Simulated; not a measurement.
## Magnetic state of MnSi from several starts

Wanted: the moments of MnSi and the energy of each order that was tried.

Program: an electronic-structure code. Level of theory: PBEsol; plane-wave spin-polarised DFT, collinear, default PAW files, self-consistent single point. Results are calculated unless marked as measured.

The experiments to compare with:

For MnSi, B20 cubic (bulk, literature value), “On Curie temperature of B20-MnSi films” (2022, pmc:9525690) quotes earlier work: moment (saturation moment per Mn) 0.4 μB [Literature value used as input for phase content; rounded, temperature and field not …].

Most raw output is cut from this account.

The database entry behind the starting cell differs from later determinations by our own check (0.1 to 0.3 % short, probably kX units), so it need not match the best structure at ambient conditions.

In doubt: warnings of the run leave room for a lower electronic state (step 3), so energies may not be the lowest and differences between runs may mislead.

## Step 1: The starting structure

Symmetry: P2_13, No. 198, cubic system. The conventional cell has a = 4.548 Å, b = 4.548 Å, c = 4.548 Å, α = 90.00°, β = 90.00°, γ = 90.00°. Nearest to Mn lie 7 Si at 2.30 to 2.53 Å. Si has 7 Mn at 2.30 to 2.53 Å nearest. Farther neighbours are not listed.

As a file:

```cif
data_structure
_symmetry_space_group_name_H-M 'P2_13'
_symmetry_Int_Tables_number 198
_cell_length_a 4.5480
_cell_length_b 4.5480
_cell_length_c 4.5480
_cell_angle_alpha 90.000
_cell_angle_beta 90.000
_cell_angle_gamma 90.000
_cell_volume 94.07
loop_
_atom_site_label
_atom_site_type_symbol
_atom_site_symmetry_multiplicity
_atom_site_Wyckoff_symbol
_atom_site_fract_x
_atom_site_fract_y
_atom_site_fract_z
_atom_site_occupancy
Mn1 Mn 4 a 0.13800 0.13800 0.13800 1
Si1 Si 4 a 0.84600 0.84600 0.84600 1
```

## Step 2: Run 1 (ferro ++++)

A self-consistent run from these starting moments shows which magnetic state they lead to.

All moments start parallel, the simplest order.

Input file input.yaml:

```yaml
crystal:
  lattice:
    - [4.548, 0.0, 0.0]
    - [0.0, 4.548, 0.0]
    - [0.0, 0.0, 4.548]
  atoms:
    - { symbol: Mn, position: [0.138, 0.138, 0.138], spin: 3.5 }
    - { symbol: Mn, position: [0.362, 0.862, 0.638], spin: 3.5 }
    - { symbol: Mn, position: [0.638, 0.362, 0.862], spin: 3.5 }
    - { symbol: Mn, position: [0.862, 0.638, 0.362], spin: 3.5 }
    - { symbol: Si, position: [0.846, 0.846, 0.846] }
    - { symbol: Si, position: [0.654, 0.154, 0.346] }
    - { symbol: Si, position: [0.346, 0.654, 0.154] }
    - { symbol: Si, position: [0.154, 0.346, 0.654] }
magnetization:
  spin_polarized: true
kpoints:
  mp_grid: { grid: [8, 8, 8] }
hamiltonian:
  xc: pbesol
scf:
  occupations: { method: fermi_dirac, width: 0.15 }
  lower_state_search: "off"
checkpoint:
  write: ground.run
  compress: false
  write_wavefunctions: false
  write_every: 100000
```

Launch:

```
> dft run input.yaml --threads 4 --pin off --max-ram 15360MiB --backend cpu --events-out ev --progress --plain --runs-dir out
```

It took 17 s on 4 threads of Arm Neoverse V1, shared host; peak memory 0.59 GiB; 66 s of CPU time.

Site moment by atom:

```
atom  site moment (μB)
 Mn1             0.908
 Mn2             0.908
 Mn3             0.908
 Mn4             0.908
 Si5            -0.037
 Si6            -0.037
 Si7            -0.037
 Si8            -0.037
```

The run ends ferromagnetic, with moments up to 0.908 μB.

## Step 3: Start 2: antiferro ++−−

Opposed moments come next; the k mesh has the same density, so that energies compare.

Changes to input.yaml since step 2:

```diff
@@ -8,4 +8,4 @@
     - { symbol: Mn, position: [0.362, 0.862, 0.638], spin: 3.5 }
-    - { symbol: Mn, position: [0.638, 0.362, 0.862], spin: 3.5 }
-    - { symbol: Mn, position: [0.862, 0.638, 0.362], spin: 3.5 }
+    - { symbol: Mn, position: [0.638, 0.362, 0.862], spin: -3.5 }
+    - { symbol: Mn, position: [0.862, 0.638, 0.362], spin: -3.5 }
     - { symbol: Si, position: [0.846, 0.846, 0.846] }
```

Elapsed: 2.4 min, on 4 threads; peak memory 1.3 GiB.

The site moment vanishes on all atoms.

The run ends non-magnetic by the rule used here (no moment over 0.15 μB; the largest is 0.000), 10.6 meV an atom above the first run in free energy.

## Step 4: Order 3, typed as antiferro q=(1/2,1/2,1/2) +−+−+−+−

Wavevectors q are in fractions of the reciprocal vectors of the first cell as typed.

This order needs a doubled cell of 16 atoms.

Input file input.yaml:

```yaml
crystal:
  lattice:
    - [9.096, 0.0, 0.0]
    - [4.548, 4.548, 0.0]
    - [4.548, 0.0, 4.548]
  atoms:
    - { symbol: Mn, position: [0.931, 0.138, 0.138], spin: 3.5 }
    - { symbol: Mn, position: [0.431, 0.138, 0.138], spin: -3.5 }
    - { symbol: Mn, position: [0.431, 0.862, 0.638], spin: 3.5 }
    - { symbol: Mn, position: [0.931, 0.862, 0.638], spin: -3.5 }
    - { symbol: Mn, position: [0.707, 0.362, 0.862], spin: 3.5 }
    - { symbol: Mn, position: [0.207, 0.362, 0.862], spin: -3.5 }
    - { symbol: Mn, position: [0.931, 0.638, 0.362], spin: 3.5 }
    - { symbol: Mn, position: [0.431, 0.638, 0.362], spin: -3.5 }
    - { symbol: Si, position: [0.577, 0.846, 0.846] }
    - { symbol: Si, position: [0.077, 0.846, 0.846] }
    - { symbol: Si, position: [0.077, 0.154, 0.346] }
    - { symbol: Si, position: [0.577, 0.154, 0.346] }
    - { symbol: Si, position: [0.769, 0.654, 0.154] }
    - { symbol: Si, position: [0.269, 0.654, 0.154] }
    - { symbol: Si, position: [0.577, 0.346, 0.654] }
    - { symbol: Si, position: [0.077, 0.346, 0.654] }
magnetization:
  spin_polarized: true
kpoints:
  mp_grid: { grid: [4, 8, 8] }
hamiltonian:
  xc: pbesol
scf:
  occupations: { method: fermi_dirac, width: 0.15 }
  lower_state_search: "off"
checkpoint:
  write: ground.run
  compress: false
  write_wavefunctions: false
  write_every: 100000
```

Wall time 16 min (4 threads); peak memory 3.1 GiB.

Residual by cycle:

cycle, log10 residual and a bar from the least value:
```
        1        0.6 ##############################
        6       -0.8 #########################
       12       -3.7 ###############
       17       -5.0 ##########
       22       -6.5 #####
       27       -6.7 ####
       33       -6.2 ######
       38       -6.2 ######
       43       -6.4 #####
       48       -7.8 
       54       -6.8 ####
       59       -7.8
```

The run was cut off at its time limit.

After 59 cycles the residual stands at 1.6e-8.

## Step 5: Run 4 (antiferro q=(0,0,1/2) +−+−+−−+)

The cell is doubled to 16 atoms to hold this order.

Input file input.yaml:

```yaml
crystal:
  lattice:
    - [4.548, 0.0, 0.0]
    - [0.0, 4.548, 0.0]
    - [0.0, 0.0, 9.096]
  atoms:
    - { symbol: Mn, position: [0.138, 0.138, 0.069], spin: 3.5 }
    - { symbol: Mn, position: [0.138, 0.138, 0.569], spin: -3.5 }
    - { symbol: Mn, position: [0.362, 0.862, 0.319], spin: 3.5 }
    - { symbol: Mn, position: [0.362, 0.862, 0.819], spin: -3.5 }
    - { symbol: Mn, position: [0.638, 0.362, 0.431], spin: 3.5 }
    - { symbol: Mn, position: [0.638, 0.362, 0.931], spin: -3.5 }
    - { symbol: Mn, position: [0.862, 0.638, 0.181], spin: -3.5 }
    - { symbol: Mn, position: [0.862, 0.638, 0.681], spin: 3.5 }
    - { symbol: Si, position: [0.846, 0.846, 0.423] }
    - { symbol: Si, position: [0.846, 0.846, 0.923] }
    - { symbol: Si, position: [0.654, 0.154, 0.173] }
    - { symbol: Si, position: [0.654, 0.154, 0.673] }
    - { symbol: Si, position: [0.346, 0.654, 0.077] }
    - { symbol: Si, position: [0.346, 0.654, 0.577] }
    - { symbol: Si, position: [0.154, 0.346, 0.327] }
    - { symbol: Si, position: [0.154, 0.346, 0.827] }
magnetization:
  spin_polarized: true
kpoints:
  mp_grid: { grid: [8, 8, 4] }
hamiltonian:
  xc: pbesol
scf:
  occupations: { method: fermi_dirac, width: 0.15 }
  lower_state_search: "off"
checkpoint:
  write: ground.run
  compress: false
  write_wavefunctions: false
  write_every: 100000
```

Run time: 2.1 min. Hardware: 4 threads; peak memory 2.2 GiB; 8.3 min of CPU time.

The run ends antiferromagnetic, with moments up to 0.864 μB; some typed moments turned over, 6.95 meV an atom above the first run in free energy.

## Step 6: Run 5 (antiferro q=(0,0,1/2) +−+−−++−)

This order needs a doubled cell of 16 atoms.

Changes to input.yaml since step 5:

```diff
@@ -10,6 +10,6 @@
     - { symbol: Mn, position: [0.362, 0.862, 0.819], spin: -3.5 }
-    - { symbol: Mn, position: [0.638, 0.362, 0.431], spin: 3.5 }
-    - { symbol: Mn, position: [0.638, 0.362, 0.931], spin: -3.5 }
-    - { symbol: Mn, position: [0.862, 0.638, 0.181], spin: -3.5 }
-    - { symbol: Mn, position: [0.862, 0.638, 0.681], spin: 3.5 }
+    - { symbol: Mn, position: [0.638, 0.362, 0.431], spin: -3.5 }
+    - { symbol: Mn, position: [0.638, 0.362, 0.931], spin: 3.5 }
+    - { symbol: Mn, position: [0.862, 0.638, 0.181], spin: 3.5 }
+    - { symbol: Mn, position: [0.862, 0.638, 0.681], spin: -3.5 }
     - { symbol: Si, position: [0.846, 0.846, 0.423] }
```

Run time: 91 s. Hardware: 4 threads; peak memory 2.2 GiB.

The run ends antiferromagnetic, with moments up to 0.864 μB, 6.95 meV an atom above the first run in free energy.

## Step 7: Start 6: antiferro q=(0,1/2,1/2) +−+−−++−

The cell is doubled to 16 atoms to hold this order.

This run holds the same structure in another cell (b 4.548 → 9.096 Å, c 9.096 → 6.432 Å, α 90.0 → 45.0°).

Input file input.yaml:

```yaml
crystal:
  lattice:
    - [4.548, 0.0, 0.0]
    - [0.0, 9.096, 0.0]
    - [0.0, 4.548, 4.548]
  atoms:
    - { symbol: Mn, position: [0.138, 0.0, 0.138], spin: 3.5 }
    - { symbol: Mn, position: [0.138, 0.5, 0.138], spin: -3.5 }
    - { symbol: Mn, position: [0.362, 0.112, 0.638], spin: 3.5 }
    - { symbol: Mn, position: [0.362, 0.612, 0.638], spin: -3.5 }
    - { symbol: Mn, position: [0.638, 0.75, 0.862], spin: -3.5 }
    - { symbol: Mn, position: [0.638, 0.25, 0.862], spin: 3.5 }
    - { symbol: Mn, position: [0.862, 0.138, 0.362], spin: 3.5 }
    - { symbol: Mn, position: [0.862, 0.638, 0.362], spin: -3.5 }
    - { symbol: Si, position: [0.846, 0.0, 0.846] }
    - { symbol: Si, position: [0.846, 0.5, 0.846] }
    - { symbol: Si, position: [0.654, 0.904, 0.346] }
    - { symbol: Si, position: [0.654, 0.404, 0.346] }
    - { symbol: Si, position: [0.346, 0.25, 0.154] }
    - { symbol: Si, position: [0.346, 0.75, 0.154] }
    - { symbol: Si, position: [0.154, 0.846, 0.654] }
    - { symbol: Si, position: [0.154, 0.346, 0.654] }
magnetization:
  spin_polarized: true
kpoints:
  mp_grid: { grid: [8, 4, 8] }
hamiltonian:
  xc: pbesol
scf:
  occupations: { method: fermi_dirac, width: 0.15 }
  lower_state_search: "off"
checkpoint:
  write: ground.run
  compress: false
  write_wavefunctions: false
  write_every: 100000
```

Wall time 1.8 min (4 threads); peak memory 2.2 GiB; 7 min of CPU time.

The run ends antiferromagnetic, with moments up to 0.707 μB, 8.40 meV an atom above the first run in free energy.

## Step 8: Ranking

Lowest of the starts tried; no proof of the ground state; «order kept» is no where a typed moment turned over or fell under 0.15 μB. Ranking, by row:

```
                     typed order        final state  order kept  energy over the lowest (meV an atom)  energy (meV a magnetic atom)  largest moment (μB)  net moment (μB a cell)  atoms
                      ferro ++++      ferromagnetic         yes                                     0                             0                0.908                   3.585      8
  antiferro q=(0,0,1/2) +-+-+--+  antiferromagnetic          no                                 6.947                         13.89                0.864                       0     16
  antiferro q=(0,0,1/2) +-+--++-  antiferromagnetic         yes                                 6.947                         13.89                0.864                       0     16
antiferro q=(0,1/2,1/2) +-+--++-  antiferromagnetic         yes                                 8.397                         16.79                0.707                       0     16
                  antiferro ++--       non-magnetic          no                                 10.61                         21.21                    0                       0      8
```

## Step 9: Check by the couplings

Couplings from a run on the lowest state (constrained moments), the nearest shells, then any above a tenth of the largest J:

```
 pair  distance (Å)  mean J (meV)  range within the shell (meV)
Mn–Mn          2.79          5.69                             0
Mn–Mn          4.13        -0.479                             0
Mn–Mn          4.38         0.182                             0
Mn–Mn          4.55         0.582                             0
Mn–Mn          5.34        -0.664                             0
Mn–Mn          6.14        -0.402                             0
Mn–Mn          6.32        -0.201                             0
Mn–Mn          6.43       0.00411                          0.17
```

With E = −Σ J e·e over ordered pairs, summed pair by pair out to 8.23 Å, the orders cost (meV a magnetic atom):

```
                     typed order  self-consistent  from the couplings
                      ferro ++++              0.0                 0.0
  antiferro q=(0,0,1/2) +-+--++-             13.9                14.7
antiferro q=(0,1/2,1/2) +-+--++-             16.8                17.8
```

## Step 10: Results

* lowest state found: ferromagnetic (typed ferro ++++)
* largest site moment in that state: 0.908 μB
* net moment a cell in that state: 3.58 μB
* next state: antiferromagnetic, 13.9 meV a magnetic atom higher

Of the runs that finished, the ferromagnetic state from the start «ferro ++++» lies lowest, with moments up to 0.908 μB, 14 meV a magnetic atom below the next, an antiferromagnetic state. 2 of 5 starts lost or turned typed moments, so their energies belong to the state reached, not the one typed. The couplings rank the orders as the self-consistent runs do; the largest miss is 0.997 meV, on an order at 16.8 meV. Not in the ranking, since the run did not finish: «antiferro q=(1/2,1/2,1/2) +−+−+−+−». These are free energies at a smearing of 0.15 eV; extrapolated to zero width the step to the next state is 23.9 meV a magnetic atom.

**Limits.** Only free energies at a smearing of 0.15 eV are compared; with states at the Fermi level the differences shift at zero width. Only 4 distinct collinear end states were compared; further patterns, canted and longer-period orders are not in the ranking. Computed site moments are spin alone, and a bulk measurement is set against the net moment of the parallel state; measured ones hold the orbital part as well. The cell is a database entry; whether it is the phase that this substance takes at low temperature was not checked, so the results belong to this structure alone. The program's own search for lower states was off in the run that this rests on.

Calculation against experiment:

```
                                     quantity  measured           PBEsol
moment (net of the parallel state, a Mn) (μB)       0.4  0.90 (+124.0 %)
```

Measured values from pmc:9525690 (2022).

Verdict: The moment is off by +124.0 %. No cell relaxation is part of this session.

[Logs and program files are shortened in this print: banners, set-up blocks, solver, clock and traceback lines can be left out without a mark of their own.]

[Logs are printed without paths, hosts, clocks, repeated set-up lines and the standing remarks that a program may print on its own settings, such as how far it seeks lower states.]

[Hosts, paths, dates, database ids (printed as entryN), source tags and the programs' standing remarks are cut or masked in the printed files.]

[Where a cell is said to come from a database of computed structures, the database is the Materials Project.]
